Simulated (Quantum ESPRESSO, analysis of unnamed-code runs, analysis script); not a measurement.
**O_P-Y_Al in AlP (F-43m): levels and formation energies (Quantum ESPRESSO)**

Aim: transition levels and formation energies of O_P-Y_Al in AlP (F-43m), from a cell of 54 host atoms with 1 P and 1 Al taken out and 1 O and 1 Y put in.

Method: Quantum ESPRESSO plane-wave DFT, PBEsol, GBRV 1.5 PBEsol potentials, in Quantum ESPRESSO 7.5.

### Step 1. The structure

The cell holds 54 atoms: 26 Al, 26 P, 1 O and 1 Y. Its edges and angles: a = 11.598 Å, b = 11.598 Å, c = 11.598 Å, α = 60.0°, β = 60.0°, γ = 60.0°. It derives from AlP (space group F-43m). Nearest the centre at fractional (0.375, 0.375, 0.542): Y29 at 1.18 Å, O28 at 1.18 Å, P30 at 2.98 Å, P12 at 2.98 Å, P24 at 2.98 Å, Al33 at 2.98 Å, Al45 at 2.98 Å, Al27 at 2.98 Å.

As a file:

```xyz
54
Lattice="0.0000 8.2014 8.2014 8.2014 0.0000 8.2014 8.2014 8.2014 0.0000" Properties=species:S:1:pos:R:3 pbc="T T T"
Al    0.0000    0.0000    0.0000
P     1.3669    1.3669    1.3669
Al    2.7338    2.7338    0.0000
P     4.1007    4.1007    1.3669
Al    5.4676    5.4676    0.0000
P     6.8345    6.8345    1.3669
Al    2.7338    0.0000    2.7338
P     4.1007    1.3669    4.1007
Al    5.4676    2.7338    2.7338
P     6.8345    4.1007    4.1007
Al    8.2014    5.4676    2.7338
P     9.5683    6.8345    4.1007
Al    5.4676    0.0000    5.4676
P     6.8345    1.3669    6.8345
Al    8.2014    2.7338    5.4676
P     9.5683    4.1007    6.8345
Al   10.9352    5.4676    5.4676
P    12.3020    6.8345    6.8345
Al    0.0000    2.7338    2.7338
P     1.3669    4.1007    4.1007
Al    2.7338    5.4676    2.7338
P     4.1007    6.8345    4.1007
Al    5.4676    8.2014    2.7338
P     6.8345    9.5683    4.1007
Al    2.7338    2.7338    5.4676
P     4.1007    4.1007    6.8345
Al    5.4676    5.4676    5.4676
O     6.8345    6.8345    6.8345
Y     8.2014    8.2014    5.4676
P     9.5683    9.5683    6.8345
Al    5.4676    2.7338    8.2014
P     6.8345    4.1007    9.5683
Al    8.2014    5.4676    8.2014
P     9.5683    6.8345    9.5683
Al   10.9352    8.2014    8.2014
P    12.3020    9.5683    9.5683
Al    0.0000    5.4676    5.4676
P     1.3669    6.8345    6.8345
Al    2.7338    8.2014    5.4676
P     4.1007    9.5683    6.8345
Al    5.4676   10.9352    5.4676
P     6.8345   12.3020    6.8345
Al    2.7338    5.4676    8.2014
P     4.1007    6.8345    9.5683
Al    5.4676    8.2014    8.2014
P     6.8345    9.5683    9.5683
Al    8.2014   10.9352    8.2014
P     9.5683   12.3020    9.5683
Al    5.4676    5.4676   10.9352
P     6.8345    6.8345   12.3020
Al    8.2014    8.2014   10.9352
P     9.5683    9.5683   12.3020
Al   10.9352   10.9352   10.9352
P    12.3020   12.3020   12.3020
```

The host's dielectric constants go in as inputs: 8.58 for the electrons alone, 10.80 with the ions, from a response run on this crystal (DFPT, PBEsol, ph.x of Quantum ESPRESSO) at that run's own cell.

The cell's shortest repeat is 11.6 Å.

### Step 2. Quantum ESPRESSO: the charge states

Each charge needs its own total energy at its own relaxed structure. These runs start from structures relaxed at a lower cutoff in the same cell. A uniform background keeps charged cells neutral.

Method: Quantum ESPRESSO plane-wave DFT, PBEsol, GBRV 1.5 PBEsol potentials. One state in full; the table below says how the others differ.

Contents of pw.in:

```
&CONTROL
  calculation = 'relax'
  prefix = 'pwscf'
  outdir = './tmp'
  pseudo_dir = './pseudo'
  tprnfor = .true.
  disk_io = 'low'
  nstep = 70
  forc_conv_thr = 0.00097
  etot_conv_thr = 0.0001
/
&SYSTEM
  ibrav = 0
  nat = 54
  ntyp = 4
  ecutwfc = 40
  ecutrho = 324
  nbnd = 116
  occupations = 'fixed'
  tot_charge = 1
  nosym = .true.
/
&ELECTRONS
  conv_thr = 5d-08
  electron_maxstep = 100
  mixing_beta = 0.5
/
&IONS
  ion_dynamics = 'bfgs'
/
ATOMIC_SPECIES
Al    26.9815 al_pbesol_v1.uspp.F.UPF
P     30.9738 p_pbesol_v1.5.uspp.F.UPF
O     15.9990 o_pbesol_v1.2.uspp.F.UPF
Y     88.9058 y_pbesol_v1.4.uspp.F.UPF
CELL_PARAMETERS angstrom
   0.0000000000    8.2013631476    8.2013631476
   8.2013631476    0.0000000000    8.2013631476
   8.2013631476    8.2013631476    0.0000000000
ATOMIC_POSITIONS crystal
Al    -0.0000836837    0.0004424538    0.0009069839
P      0.0816627145    0.0835702825    0.0866794284
[... 7 atom lines left out ...]
P      0.0999718512    0.4139273038    0.4162353314
[... 1 atom line left out ...]
P      0.0693816396    0.4214457572    0.7580019811
[... 9 atom lines left out ...]
P      0.4207300262    0.0824311961    0.4200512914
[... 1 atom line left out ...]
P      0.4209694621    0.0707143405    0.7573014472
[... 2 atom lines left out ...]
Al     0.3579434814    0.3315461108    0.3287789204
O      0.4498606701    0.3736832670    0.3897426315
Y      0.3462152391    0.3451810637    0.6198161129
P      0.4172100185    0.4173541909    0.7563289550
[... 2 atom lines left out ...]
Al     0.3152791697    0.7228702642    0.3169667799
[... 11 atom lines left out ...]
Al     0.6451445619    0.3315765653    0.3303525501
P      0.7384733172    0.4130497813    0.4150074968
Al     0.6646520548    0.3337684952    0.6653332389
[... 6 atom lines left out ...]
P      0.7495619883    0.7486800528    0.7505512414
K_POINTS crystal
1
0.25 0.25 0.25 1.0
```

Contents of pp_potential.in:

```
&INPUTPP
  prefix = 'pwscf'
  outdir = './tmp'
  filplot = 'potential.dat'
  plot_num = 11
/
&PLOT
  nfile = 1
  filepp(1) = 'potential.dat'
  iflag = 3
  output_format = 6
  fileout = 'potential.cube'
/
```

The run is started by

```sh
OMP_NUM_THREADS=1 mpirun -n 4 pw.x -in pw.in > pw.out
OMP_NUM_THREADS=1 mpirun -n 4 pp.x -in pp_potential.in > pp_potential.out
```

Output:

```text
[shortened: banners, details of potentials and solvers, and blank lines are left out]
     bravais-lattice index     =            0
     lattice parameter (alat)  =      21.9179  a.u.
     unit-cell volume          =    7445.3432 (a.u.)^3
     number of atoms/cell      =           54
     number of atomic types    =            4
     number of electrons       =       224.00
     number of Kohn-Sham states=          116
     kinetic-energy cutoff     =      40.0000  Ry
     charge density cutoff     =     324.0000  Ry
     scf convergence threshold =      5.0E-08
     mixing beta               =       0.5000
     number of iterations used =            8  plain     mixing
     energy convergence thresh.=      1.0E-04
     force convergence thresh. =      9.7E-04
     Exchange-correlation= SLA  PW   PSX  PSC
                           (   1   4  10   8   0   0   0)
     nstep                     =           70
     crystal axes: (cart. coord. in units of alat)
               a(1) = (   0.000000   0.707107   0.707107 )
               a(2) = (   0.707107   0.000000   0.707107 )
               a(3) = (   0.707107   0.707107   0.000000 )
     PseudoPot. # 1 for Al read from file:
     al_pbesol_v1.uspp.F.UPF
     Pseudo is Ultrasoft + core correction, Zval =  3.0
[...]
PseudoPot. # 2 for P  read from file:
     p_pbesol_v1.5.uspp.F.UPF
     Pseudo is Ultrasoft + core correction, Zval =  5.0
[...]
PseudoPot. # 3 for O  read from file:
     o_pbesol_v1.2.uspp.F.UPF
     Pseudo is Ultrasoft + core correction, Zval =  6.0
[...]
PseudoPot. # 4 for Y  read from file:
     y_pbesol_v1.4.uspp.F.UPF
[...]
k = 0.1768 0.1768 0.1768 ( 31782 PWs)   bands (ev):
   -36.8734 -17.1624 -17.0068 -16.9754 -13.4340  -6.2960  -5.7476  -5.4510
[...]
highest occupied, lowest unoccupied level (ev):     4.9928    6.4243
!    total energy              =    -703.06606137 Ry
     estimated scf accuracy    <       0.00000004 Ry
[...]
convergence has been achieved in  14 iterations
     Forces acting on atoms (cartesian axes, Ry/au):
     atom    1 type  1   force =     0.00021086   -0.00025034    0.00001224
[...]
Total force =     0.005574     Total SCF correction =     0.000459
[...]
number of scf cycles    =   1
     number of bfgs steps    =   0
     energy             new  =    -703.0660613688 Ry
     new trust radius        =       0.0020633104 bohr
[...]
ATOMIC_POSITIONS (crystal)
Al              -0.0000981679        0.0004577279        0.0009053154
[...]
Self-consistent Calculation
[...]
k = 0.1768 0.1768 0.1768 ( 31782 PWs)   bands (ev):
   -36.8727 -17.1623 -17.0063 -16.9750 -13.4357  -6.2958  -5.7475  -5.4513
[...]
highest occupied, lowest unoccupied level (ev):     4.9924    6.4236
!    total energy              =    -703.06613943 Ry
[...]
convergence has been achieved in   7 iterations
     Forces acting on atoms (cartesian axes, Ry/au):
     atom    1 type  1   force =     0.00007833   -0.00009122    0.00011360
[...]
Total force =     0.002847     Total SCF correction =     0.000019
[...]
bfgs converged in   4 scf cycles and   3 bfgs steps
[...]
End of BFGS Geometry Optimization
     Final energy             =    -703.0661394349 Ry
[...]
ATOMIC_POSITIONS (crystal)
Al              -0.0001364914        0.0005099640        0.0008925014
[...]
JOB DONE.
```

Wall time 5.4 min (4 MPI ranks of Arm Neoverse V2, shared host); peak memory 3.7 GiB; 21 min of CPU time.

The runs, on 4 MPI ranks of Arm Neoverse V2, shared host:

| charge | moment held (μB) | k-points | occupations | outcome | force calls | largest force component (eV/Å) | time |
| --- | --- | --- | --- | --- | --- | --- | --- |
| +1 | no spin | one point at (¼, ¼, ¼) | fixed | converged | 4 | 0.018 | 5.4 min |
| +1 | no spin | 2×2×2 shifted by half a step | fixed | converged | 1 | 0.21 | 5.9 min |
| +2 | 1 | one point at (¼, ¼, ¼) | fixed | converged | 3 | 0.021 | 7 min |
| +2 | 1 | 2×2×2 shifted by half a step | fixed | converged | 1 | 0.21 | 9.9 min |
| 0 | 1 | one point at (¼, ¼, ¼) | fixed | converged | 2 | 0.024 | 4.8 min |
| 0 | 1 | 2×2×2 shifted by half a step | fixed | converged | 1 | 0.13 | 11 min |

### Step 3. Corrections and levels

A charged cell interacts with its periodic copies and the background. The energy of a point charge, screened by the host's static dielectric constant, removes the leading part. The potential at far atoms (Gaussian weight of 0.7 Å), less the host's and less the model's, gives a shift, which enters times the charge.

The host is the defect-free supercell at the same k-points; band edges come from the unit cell, dense mesh. Chemical potentials: Al (fcc), O (O2 molecule), P (black phosphorus) and Y (hcp), in the same program.

Quantum ESPRESSO, by state, in eV:

| charge | moment (μB) | energy over the host, electrons at the valence top | point-charge term | shift at far sites | its spread | correction |
| --- | --- | --- | --- | --- | --- | --- |
| +1 | 0 | -1399.91 | 0.186 | 0.084 | 0.038 | 0.271 |
| +2 | 1 | -1399.86 | 0.745 | 0.005 | 0.033 | 0.755 |
| 0 | 1 | -1398.53 | 0.000 | 0.121 | 0.013 | 0.000 |

Potentials at atomic sites for charge +1, some of the atoms:

| atom | distance from the model charge, at the starting site (Å) | potential less the host's (eV) | point-charge model (eV) |
| --- | --- | --- | --- |
| Al45 | 2.839 | -0.258 | -0.117 |
| P24 | 3.099 | 0.228 | -0.082 |
| P10 | 3.878 | 0.216 | -0.009 |
| Al47 | 4.012 | 0.207 | -0.001 |
| P16 | 4.072 | -0.115 | 0.003 |
| Al41 | 4.081 | 0.168 | 0.003 |
| Al15 | 4.851 | 0.113 | 0.043 |
| Al51 | 4.863 | 0.114 | 0.043 |
| Al19 | 4.893 | 0.076 | 0.036 |
| Al25 | 4.922 | 0.163 | 0.037 |
| Al31 | 5.602 | 0.097 | 0.056 |
| P20 | 5.634 | 0.127 | 0.057 |
| Al21 | 6.151 | 0.059 | 0.058 |
| Al9 | 6.207 | 0.146 | 0.058 |
| Al1 | 6.225 | 0.196 | 0.075 |
| P36 | 6.228 | 0.137 | 0.058 |
| P52 | 6.761 | 0.144 | 0.068 |
| Al5 | 6.783 | 0.196 | 0.068 |

Levels between the charges obtained, the lowest state of each, in eV from the valence top:

| level | corrected | uncorrected |
| --- | --- | --- |
| (+2/+1) | -0.530 | -0.047 |
| (+1/0) | 1.109 | 1.380 |

Limit set by the element alone; other compounds of these elements are not counted. Chemical potentials from the elements' reference states: Al 0.00 eV, P -1.14 eV, O 0.00 eV, Y 0.00 eV. Formation energies (Al-rich), with the Fermi level at the valence top and at the conduction bottom (gap 1.45 eV):

| charge | at valence top (eV) | at conduction bottom (eV) | correction included (eV) |
| --- | --- | --- | --- |
| +2 | -4.43 | -1.53 | 0.75 |
| +1 | -4.96 | -3.51 | 0.27 |
| 0 | -3.85 | -3.85 | 0.00 |

```csv
Fermi level (eV),lowest formation energy (eV)
0.00,-4.96
0.13,-4.83
0.26,-4.70
0.40,-4.56
0.53,-4.43
0.66,-4.30
0.79,-4.17
0.92,-4.04
1.05,-3.90
1.19,-3.85
1.32,-3.85
1.45,-3.85
```

Limit set by the element alone; other compounds of these elements are not counted. Chemical potentials from the elements' reference states: P 0.00 eV, Al -1.14 eV, O 0.00 eV, Y 0.00 eV. Formation energy by charge state (P-rich; gap 1.45 eV):

| charge | at valence top (eV) | at conduction bottom (eV) | correction included (eV) |
| --- | --- | --- | --- |
| +2 | -4.43 | -1.53 | 0.75 |
| +1 | -4.96 | -3.51 | 0.27 |
| 0 | -3.85 | -3.85 | 0.00 |

Fermi level (eV), lowest formation energy (eV) and a bar from the least value:
```
     0.00      -4.96 
     0.13      -4.83 ####
     0.26      -4.70 #######
     0.40      -4.56 ###########
     0.53      -4.43 ##############
     0.66      -4.30 ##################
     0.79      -4.17 #####################
     0.92      -4.04 #########################
     1.05      -3.90 #############################
     1.19      -3.85 ##############################
     1.32      -3.85 ##############################
     1.45      -3.85 ##############################
```

### Step 4. Outcome

```yaml
gap_of_the_host: 1.45 eV
formation_energy_at_charge_plus_1_fermi_level_at_the_valence_top_the_exchanged_atoms_from_their_elements: -3.82 eV
formation_energy_at_charge_0_fermi_level_at_the_valence_top_the_exchanged_atoms_from_their_elements: -2.71 eV
```

With Quantum ESPRESSO, O_P-Y_Al has (+1/0) at 1.11 eV from the valence top, in doubt (see the remarks), in a gap of 1.45 eV (charges 0 to +2 were run). The largest correction, 0.755 eV at charge +2, is 0.745 eV from the point charge and 0.010 eV from the shift. Of the steps between neighbouring charges, (+2/+1) (-0.53 eV) lies outside the gap. Where such a step puts a carrier into a host band, it costs more at these k-points than at the band edge (no band-filling term is applied), and its value means little; where the carrier stays bound, the too small gap or a large relaxation puts the step outside. (+1/0) stands at 1.11 eV corrected and at 1.26 eV with the shift of the neutral cell alone; the second value is within 0.25 eV of a band edge or past it. The correction assumes a bound carrier. At charge +2 the lowest empty level stands within 0.1 eV of the host's valence top or under it, so that hole isn't clearly bound. Runs at charge −1 gave no result, so steps to that charge are missing. At the relaxations' single k-point the defect-free supercell missed the unit cell's energy by 0.09 eV an atom, so the energies were taken again on a 2×2×2 mesh, where forces reach 0.21 eV/Å: the structures are not quite minima there. Under Al-rich conditions the lowest formation energy of the charges run is negative for Fermi levels from 0.00 to 1.45 eV. Under P-rich conditions the lowest formation energy of the charges run is negative for Fermi levels from 0.00 to 1.45 eV. The foreign element is taken from its own standard phase; compounds that it forms with the host's elements would lower its chemical potential, for oxides and fluorides by several eV, and raise these energies as much, so the negative values may come from the reference alone. The elemental reference is the O2 molecule, taken at 0 K, with no correction of the binding and no zero-point energy. Limits: PBEsol makes the gap too small and tends to spread out bound carriers; force components of up to 0.21 eV/Å remain in a run at the final settings.

[Logs are printed without paths, hosts, clocks, repeated set-up lines and the standing remarks that a program may print on its own settings, such as how far it seeks lower states.]

[Hosts, paths, dates, database ids (printed as entryN), source tags and the programs' standing remarks are cut or masked in the printed files.]

[Where a table of states has a column of steps, it counts the stored structures, which are thinned; the runs took as many ionic steps or more.]

[For some hosts the program warned that the k-mesh of the response run may be too coarse for force constants and the static dielectric constant; such warnings are not shown here.]
